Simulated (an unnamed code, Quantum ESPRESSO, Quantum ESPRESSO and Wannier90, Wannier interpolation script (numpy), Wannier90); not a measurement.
## HgPd: intrinsic spin Hall effect

How well does HgPd turn a charge current into a spin current?

Main program and level: Quantum ESPRESSO and Wannier90; PBE, plane waves, spinors with spin–orbit coupling; Wannier interpolation.

In doubt: a PseudoDojo file used here is known to give poor structures and forces, which bears on pressures, cells, forces and phonons.

### 1. Starting point

It takes space group P4/mmm (No. 123, tetragonal). Conventional cell: a = 3.026 Å, b = 3.026 Å, c = 3.702 Å, α = 90.00°, β = 90.00°, γ = 90.00°. Nearest to Hg lie 8 Pd at 2.83 Å and 4 Hg at 3.03 Å. Nearest to Pd lie 8 Hg at 2.83 Å and 4 Pd at 3.03 Å. Farther neighbours are not listed.

The cell is taken from the Crystallography Open Database. 

### 2. Self-consistent run

A spin Hall current needs spin–orbit coupling here, so the states are spinors from the start. The run fixes the density and the energy scale for the windows of the Wannier step.

File scf.in:

```
&control
  calculation = 'scf', prefix = 'w', outdir = './tmp', pseudo_dir = './pseudo'
/
&system
  ibrav = 0, nat = 2, ntyp = 2
  ecutwfc = 70
  occupations = 'smearing', smearing = 'fd', degauss = 0.003675
  nbnd = 55
  noncolin = .true., lspinorb = .true.
/
&electrons
  conv_thr = 1e-09, mixing_beta = 0.4, mixing_mode = 'plain', electron_maxstep = 100
/
CELL_PARAMETERS angstrom
 3.02600000 0.00000000 0.00000000
 0.00000000 3.02600000 0.00000000
 0.00000000 0.00000000 3.70200000
ATOMIC_SPECIES
 Hg 1.0 Hg.upf
 Pd 1.0 Pd.upf
ATOMIC_POSITIONS crystal
 Hg 0.00000000 0.00000000 0.00000000
 Pd 0.50000000 0.50000000 0.50000000
K_POINTS automatic
 7 7 6 0 0 0
```

Started as:

```bash
$ OMP_NUM_THREADS=1 mpirun -n 2 pw.x -nk 2 -in scf.in > scf.out
```

What it wrote:

```text
[excerpt: banner, timings and solver notes left out]
Program PWSCF v.7.5 starts
     bravais-lattice index     =            0
     lattice parameter (alat)  =       5.7183  a.u.
     unit-cell volume          =     228.7551 (a.u.)^3
     number of atoms/cell      =            2
     number of atomic types    =            2
     number of electrons       =        38.00
     number of Kohn-Sham states=           55
     kinetic-energy cutoff     =      70.0000  Ry
     charge density cutoff     =     280.0000  Ry
     scf convergence threshold =      1.0E-09
     mixing beta               =       0.4000
     number of iterations used =            8  plain     mixing
     Exchange-correlation= PBE
                           (   1   4   3   4   0   0   0)
     Non magnetic calculation with spin-orbit
     celldm(1)=   5.718311  celldm(2)=   0.000000  celldm(3)=   0.000000
     celldm(4)=   0.000000  celldm(5)=   0.000000  celldm(6)=   0.000000
     crystal axes: (cart. coord. in units of alat)
               a(1) = (   1.000000   0.000000   0.000000 )
               a(2) = (   0.000000   1.000000   0.000000 )
               a(3) = (   0.000000   0.000000   1.223397 )
     reciprocal axes: (cart. coord. in units 2 pi/alat)
               b(1) = (  1.000000  0.000000  0.000000 )
               b(2) = (  0.000000  1.000000  0.000000 )
               b(3) = (  0.000000  0.000000  0.817396 )
     PseudoPot. # 1 for Hg read from file:
     ./pseudo/Hg.upf
     Pseudo is Norm-conserving + core correction, Zval = 20.0
     Generated using ONCVPSP code by D. R. Hamann
     PseudoPot. # 2 for Pd read from file:
     ./pseudo/Pd.upf
     Pseudo is Norm-conserving + core correction, Zval = 18.0
     Generated using ONCVPSP code by D. R. Hamann
     atomic species   valence    mass     pseudopotential
     Hg               20.00     1.00000     Hg( 1.00)
     Pd               18.00     1.00000     Pd( 1.00)
     16 Sym. Ops., with inversion, found
   Cartesian axes
     site n.     atom                  positions (alat units)
         1        Hg     tau(   1) = (   0.0000000   0.0000000   0.0000000  )
         2        Pd     tau(   2) = (   0.5000000   0.5000000   0.6116986  )
     number of k points=    40  Fermi-Dirac smearing, width (Ry)=  0.0037
                       cart. coord. in units 2pi/alat
        k(    1) = (   0.0000000   0.0000000   0.0000000), wk =   0.0034014
        k(    2) = (   0.0000000   0.0000000   0.1362327), wk =   0.0068027
[... cut ...]
   -39.0118 -39.0118 -33.3047 -33.3047 -28.8617 -28.8617 -28.8463 -28.8463
    10.8836  10.8836  11.0859  11.0859  12.2361  12.2361  12.6252  12.6252
    13.9927  13.9927  15.7790  15.7790  16.8349  16.8349  17.1781  17.1781
    17.9765  17.9765  18.6566  18.6566  19.9584  19.9584  21.5076  21.5076
    23.4942  23.4942  26.9356  26.9356  27.9165  27.9165  29.8275  29.8275
    30.4555  30.4555  31.6308  31.6308  37.8989  37.8989  39.1358
          k = 0.4286 0.4286 0.2725 (  2250 PWs)   bands (ev):
   -95.3020 -95.3020 -64.4257 -64.4257 -57.2944 -57.2944 -39.0495 -39.0495
   -39.0130 -39.0130 -33.3058 -33.3058 -28.8618 -28.8618 -28.8490 -28.8490
    11.0287  11.0287  11.2290  11.2290  12.3821  12.3821  13.2435  13.2435
    14.0006  14.0006  15.4766  15.4766  15.9676  15.9676  16.2658  16.2658
    18.0184  18.0184  18.7123  18.7123  21.2105  21.2105  23.0966  23.0966
    23.6805  23.6805  26.0466  26.0466  27.0856  27.0856  28.2649  28.2649
    28.7597  28.7597  30.5388  30.5388  39.6983  39.6983  40.8960
          k = 0.4286 0.4286-0.4087 (  2264 PWs)   bands (ev):
   -95.3020 -95.3020 -64.4258 -64.4258 -57.2944 -57.2944 -39.0492 -39.0492
   -39.0136 -39.0136 -33.3064 -33.3064 -28.8619 -28.8619 -28.8504 -28.8504
    11.1107  11.1107  11.2873  11.2873  12.4672  12.4672  13.6992  13.6992
    13.9976  13.9976  15.3538  15.3538  15.5064  15.5064  15.9168  15.9168
    18.0392  18.0392  18.7244  18.7244  21.3333  21.3333  24.0868  24.0868
    24.5300  24.5300  25.5262  25.5262  26.5673  26.5673  27.1072  27.1072
    28.6521  28.6521  29.3785  29.3785  42.2050  42.2052  42.3536
     the Fermi energy is    19.9175 ev
!    total energy              =    -604.70720457 Ry
     estimated scf accuracy    <          2.8E-10 Ry
     smearing contrib. (-TS)   =      -0.00042925 Ry
     internal energy E=F+TS    =    -604.70677533 Ry
     The total energy is F=E-TS. E is the sum of the following terms:
     one-electron contribution =    -196.17692811 Ry
     hartree contribution      =     119.51608968 Ry
     xc contribution           =     -97.84933309 Ry
     ewald contribution        =    -430.19660380 Ry
     convergence has been achieved in  10 iterations
     XML data file, charge density, pseudopotentials, collected wavefunctions
     Called by init_run:
     Called by electrons:
     Called by c_bands:
     Called by *egterg:
     Called by h_psi:
                                        0.00s GPU  (     838 calls)
     General routines
     Parallel routines
=------------------------------------------------------------------------------=
   JOB DONE.
=------------------------------------------------------------------------------=
=------------------------------------------------------------------------------=
   JOB DONE.
=------------------------------------------------------------------------------=
```

Elapsed: 43 s, on 2 MPI ranks of Intel Xeon 6975P-C (Granite Rapids), shared host; 85 s of CPU time.

Numbers from this step:

* Fermi energy: 19.92 eV

The run, held to time reversal, converged; its Fermi energy lies at 19.92 eV on this program's zero.

### 3. States along a path

A path that lies mostly off the mesh serves as the test of the interpolation.

File bands.in:

```
&control
  calculation = 'bands', prefix = 'w', outdir = './tmp', pseudo_dir = './pseudo', verbosity = 'low'
/
&system
  ibrav = 0, nat = 2, ntyp = 2
  ecutwfc = 70
  occupations = 'smearing', smearing = 'fd', degauss = 0.003675
  nbnd = 55
  noncolin = .true., lspinorb = .true.
/
&electrons
  conv_thr = 1e-09, mixing_beta = 0.4, mixing_mode = 'plain', electron_maxstep = 100, diago_full_acc = .true.
/
CELL_PARAMETERS angstrom
 3.02600000 0.00000000 0.00000000
 0.00000000 3.02600000 0.00000000
 0.00000000 0.00000000 3.70200000
ATOMIC_SPECIES
 Hg 1.0 Hg.upf
 Pd 1.0 Pd.upf
ATOMIC_POSITIONS crystal
 Hg 0.00000000 0.00000000 0.00000000
 Pd 0.50000000 0.50000000 0.50000000
K_POINTS crystal_b
6
 0.00000000 0.00000000 0.00000000 10
 0.00000000 0.50000000 0.00000000 10
 0.50000000 0.50000000 0.00000000 10
 0.00000000 0.00000000 0.00000000 10
 0.00000000 0.00000000 0.50000000 10
 0.00000000 0.50000000 0.50000000 10
```

Started as:

```bash
$ OMP_NUM_THREADS=1 mpirun -n 2 pw.x -nk 2 -in bands.in > bands.out
```

What it wrote:

```text
[excerpt: banner, timings and solver notes left out]
[banner, memory and clock lines left out]
     bravais-lattice index     =            0
     lattice parameter (alat)  =       5.7183  a.u.
     unit-cell volume          =     228.7551 (a.u.)^3
     number of atoms/cell      =            2
     number of atomic types    =            2
     number of electrons       =        38.00
     number of Kohn-Sham states=           55
     kinetic-energy cutoff     =      70.0000  Ry
     charge density cutoff     =     280.0000  Ry
     Exchange-correlation= PBE
[...]
-95.3030 -95.3030 -64.4298 -64.4298 -57.2899 -57.2899 -39.0378 -39.0378
   -38.9958 -38.9958 -33.2899 -33.2899 -28.8623 -28.8623 -28.8056 -28.8056
    10.8792  10.8792  11.0022  11.0022  12.4389  12.4389  12.8091  12.8091
    13.5944  13.5944  15.3641  15.3641  16.7378  16.7378  18.0334  18.0334
    18.1003  18.1003  18.2112  18.2112  18.4728  18.4728  18.9892  18.9892
    21.7891  21.7891  24.3147  24.3147  32.8877  32.8877  33.4885  33.4885
    34.3069  34.3069  36.1368  36.1368  39.2350  39.2350  39.4631
     XML data file, pseudopotentials, collected wavefunctions
                                        0.00s GPU  (     973 calls)
                                        0.00s GPU  (     973 calls)
```

Wall time 31 s (2 MPI ranks); 62 s of CPU time.

### 4. States on the Wannier mesh

This interface needs every point of a uniform mesh, without symmetry, and many empty states for the outer window.

File nscf.in:

```
&control
  calculation = 'nscf', prefix = 'w', outdir = './tmp', pseudo_dir = './pseudo', verbosity = 'low'
/
&system
  ibrav = 0, nat = 2, ntyp = 2
  ecutwfc = 70
  occupations = 'smearing', smearing = 'fd', degauss = 0.003675
  nbnd = 90
  noncolin = .true., lspinorb = .true.
  nosym = .true., noinv = .true.
/
&electrons
  conv_thr = 1e-09, mixing_beta = 0.4, mixing_mode = 'plain', electron_maxstep = 100, diago_full_acc = .true.
/
CELL_PARAMETERS angstrom
 3.02600000 0.00000000 0.00000000
 0.00000000 3.02600000 0.00000000
 0.00000000 0.00000000 3.70200000
ATOMIC_SPECIES
 Hg 1.0 Hg.upf
 Pd 1.0 Pd.upf
ATOMIC_POSITIONS crystal
 Hg 0.00000000 0.00000000 0.00000000
 Pd 0.50000000 0.50000000 0.50000000
K_POINTS crystal
100
 0.0000000000 0.0000000000 0.0000000000 0.01000000
 0.0000000000 0.0000000000 0.2500000000 0.01000000
 0.0000000000 0.0000000000 0.5000000000 0.01000000
 ... (the rest of the uniform mesh)
```

Started as:

```bash
$ OMP_NUM_THREADS=1 mpirun -n 2 pw.x -nk 2 -in nscf.in > nscf.out
```

What it wrote:

```text
[excerpt: banner, timings and solver notes left out]
[banner, memory and clock lines left out]
     bravais-lattice index     =            0
     lattice parameter (alat)  =       5.7183  a.u.
     unit-cell volume          =     228.7551 (a.u.)^3
     number of atoms/cell      =            2
     number of atomic types    =            2
     number of electrons       =        38.00
     number of Kohn-Sham states=           90
     kinetic-energy cutoff     =      70.0000  Ry
     charge density cutoff     =     280.0000  Ry
[...]
Dense  grid:    18057 G-vectors     FFT dimensions: (  32,  32,  40)
     The potential is recalculated from file :
     ./tmp/w.save/charge-density
     Starting wfcs are   38 randomized atomic wfcs +   52 random wfcs
     Band Structure Calculation
     End of band structure calculation
     Number of k-points >= 100: set verbosity='high' to print the bands.
     the Fermi energy is    20.0826 ev
     (compare with:    19.9175 eV, computed in scf)
     XML data file, pseudopotentials, collected wavefunctions
                                        0.00s GPU  (    1820 calls)
                                        0.00s GPU  (    1820 calls)
```

Elapsed: 2.1 min, on 2 MPI ranks.

### 5. Overlaps, projections and spin matrices

Overlaps between neighbouring points give spreads and the position operator; the spin matrices serve the spin current.

File pw2wan.in:

```
&inputpp
  outdir = './tmp', prefix = 'w', seedname = 'w'
  write_mmn = .true., write_amn = .true., write_spn = .true., spn_formatted = .true.
/
```

Started as:

```bash
$ OMP_NUM_THREADS=1 mpirun -n 2 pw2wannier90.x -in pw2wan.in > pw2wannier90.out
```

What it wrote:

```text
[excerpt: banner, timings and solver notes left out]
[banner, memory and clock lines left out]
     Reading nscf_save data
     ./tmp/w.save/
     IMPORTANT: XC functional enforced from input :
     Exchange-correlation= PBE
                           (   1   4   3   4   0   0   0)
     Any further DFT definition will be discarded
     Please, verify this is what you really want
     Reading collected, re-writing distributed wavefunctions
      Spin CASE ( non-collinear )
  Wannier mode is: standalone
  -----------------
  *** Reading nnkp
  -----------------
[...]
0.000000    0.000000    0.000000  1  1  1    1.000000
[... cut ...]
  *** Compute  A projections
  Number of local k points =      100
  AMN calculated
  ---------------
  *** Compute  M
  ---------------
  Number of local k points =      100
  MMN calculated
  ------------------
  *** Compute  Spin
  ------------------
  Number of local k points =      100
  SPIN calculated
  *** Orbital terms are not computed
  *** SHC terms are not computed
  ----------------
  *** Write bands
  ----------------
  *** Plot info is not printed
  *** Parity info is not printed
  ------------
  *** Stop pp
  ------------
     Internal routines:
     Internal routines:
```

Wall time 29 s (2 MPI ranks).

### 6. Wannier90

The subspace is chosen for smoothness across the zone with the frozen states kept; with no localisation steps the functions are the projections of the trial orbitals on that subspace.

File w.win:

```
num_wann = 36
num_bands = 74
exclude_bands = 1-16
dis_win_max = 57.63
dis_froz_max = 22.92
dis_num_iter = 100
dis_conv_tol = 1e-7
dis_mix_ratio = 0.8
num_iter = 0
conv_tol = 1e-6
conv_window = 4
num_print_cycles = 50
guiding_centres = true
spinors = true
spn_formatted = true
write_u_matrices = true
begin projections
f=0.000000,0.000000,0.000000:s;p;d
f=0.500000,0.500000,0.500000:s;p;d
end projections
begin unit_cell_cart
ang
 3.02600000 0.00000000 0.00000000
 0.00000000 3.02600000 0.00000000
 0.00000000 0.00000000 3.70200000
end unit_cell_cart
begin atoms_frac
Hg 0.00000000 0.00000000 0.00000000
Pd 0.50000000 0.50000000 0.50000000
end atoms_frac
mp_grid = 5 5 4
begin kpoints
 0.0000000000 0.0000000000 0.0000000000
 0.0000000000 0.0000000000 0.2500000000
 0.0000000000 0.0000000000 0.5000000000
 ... (the rest of the uniform mesh)
end kpoints
```

Started as:

```bash
$ OMP_NUM_THREADS=1 mpirun -n 2 wannier90.x w > wannier90.out
```

What it wrote:

```text
[excerpt: banners, tables of k-points and intermediate centres left out]
                                    SYSTEM
                                    ------
                              Lattice Vectors (Ang)
                    a_1     3.026000   0.000000   0.000000
                    a_2     0.000000   3.026000   0.000000
                    a_3     0.000000   0.000000   3.702000
                   Unit Cell Volume:      33.89801  (Ang^3)
                        Reciprocal-Space Vectors (Ang^-1)
                    b_1     2.076400   0.000000   0.000000
                    b_2     0.000000   2.076400   0.000000
                    b_3     0.000000   0.000000   1.697241
 *----------------------------------------------------------------------------*
 |   Site       Fractional Coordinate          Cartesian Coordinate (Ang)     |
 +----------------------------------------------------------------------------+
 | hg   1   0.00000   0.00000   0.00000   |    0.00000   0.00000   0.00000    |
 | pd   1   0.50000   0.50000   0.50000   |    1.51300   1.51300   1.85100    |
 *----------------------------------------------------------------------------*
                                ------------
                                K-POINT GRID
                                ------------
             Grid size =  5 x  5 x  4      Total points =  100
 *---------------------------------- MAIN ------------------------------------*
 |  Number of Wannier Functions               :                36             |
 |  Number of Objective Wannier Functions     :                36             |
 |  Number of input Bloch states              :                74             |
[... cut ...]
  WF centre and spread    4  (  0.000000,  0.000000, -0.000000 )     1.99329205
  WF centre and spread    5  ( -0.000000, -0.000000,  0.000000 )     1.88297002
  WF centre and spread    6  (  0.000000, -0.000000,  0.000000 )     1.88297002
  WF centre and spread    7  ( -0.000000,  0.000000,  0.000000 )     1.88297002
  WF centre and spread    8  ( -0.000000, -0.000000, -0.000000 )     1.88297002
  WF centre and spread    9  (  0.000000, -0.000000, -0.000000 )     0.72581474
  WF centre and spread   10  (  0.000000, -0.000000, -0.000000 )     0.72581474
  WF centre and spread   11  ( -0.000000, -0.000000,  0.000000 )     0.71421925
  WF centre and spread   12  (  0.000000,  0.000000,  0.000000 )     0.71421925
  WF centre and spread   13  ( -0.000000, -0.000000, -0.000000 )     0.71421925
  WF centre and spread   14  (  0.000000, -0.000000, -0.000000 )     0.71421925
  WF centre and spread   15  ( -0.000000,  0.000000,  0.000000 )     0.72191198
  WF centre and spread   16  (  0.000000, -0.000000, -0.000000 )     0.72191198
  WF centre and spread   17  ( -0.000000, -0.000000, -0.000000 )     0.72150939
  WF centre and spread   18  ( -0.000000,  0.000000, -0.000000 )     0.72150939
  WF centre and spread   19  (  1.513000,  1.513000,  1.851000 )     2.02163616
  WF centre and spread   20  (  1.513000,  1.513000,  1.851000 )     2.02163616
  WF centre and spread   21  (  1.513000,  1.513000,  1.851000 )     2.19589978
  WF centre and spread   22  (  1.513000,  1.513000,  1.851000 )     2.19589978
  WF centre and spread   23  (  1.513000,  1.513000,  1.851000 )     2.06992256
  WF centre and spread   24  (  1.513000,  1.513000,  1.851000 )     2.06992256
  WF centre and spread   25  (  1.513000,  1.513000,  1.851000 )     2.06992256
  WF centre and spread   26  (  1.513000,  1.513000,  1.851000 )     2.06992256
  WF centre and spread   27  (  1.513000,  1.513000,  1.851000 )     0.76147083
  WF centre and spread   28  (  1.513000,  1.513000,  1.851000 )     0.76147083
  WF centre and spread   29  (  1.513000,  1.513000,  1.851000 )     0.72828896
  WF centre and spread   30  (  1.513000,  1.513000,  1.851000 )     0.72828896
  WF centre and spread   31  (  1.513000,  1.513000,  1.851000 )     0.72828896
  WF centre and spread   32  (  1.513000,  1.513000,  1.851000 )     0.72828896
  WF centre and spread   33  (  1.513000,  1.513000,  1.851000 )     0.73869347
  WF centre and spread   34  (  1.513000,  1.513000,  1.851000 )     0.73869347
  WF centre and spread   35  (  1.513000,  1.513000,  1.851000 )     0.73245805
  WF centre and spread   36  (  1.513000,  1.513000,  1.851000 )     0.73245805
  Sum of centres and spreads ( 27.234000, 27.234000, 33.318000 )    46.34018249
         Spreads (Ang^2)       Omega I      =    26.823027841
        ================       Omega D      =     0.000312235
                               Omega OD     =    19.516842410
    Final Spread (Ang^2)       Omega Total  =    46.340182486
 Writing checkpoint file w.chk... done
 *---------------------------------------------------------------------------*
 |                               PLOTTING                                    |
 *---------------------------------------------------------------------------*
 *===========================================================================*
 *===========================================================================*
 All done: wannier90 exiting
```

Hardware: 2 MPI ranks.

Numbers from this step:

```yaml
gauge_invariant_spread: 26.82 Å²
diagonal_spread: 3.12e-4 Å²
off_diagonal_spread: 19.52 Å²
total_spread: 46.34 Å²
```

(Continued in part 2 of 2.)

[Logs and program files are shortened in this print: banners, set-up blocks, solver, clock and traceback lines can be left out without a mark of their own.]

[Logs are printed without paths, hosts, clocks, repeated set-up lines and the standing remarks that a program may print on its own settings, such as how far it seeks lower states.]

[Hosts, paths, dates, database ids (printed as entryN), source tags and the programs' standing remarks are cut or masked in the printed files.]

[Where a cell is said to come from a database of computed structures, the database is the Materials Project.]

[Lattice constants of own cells that a recipe calls measured were typed without a cited source.]
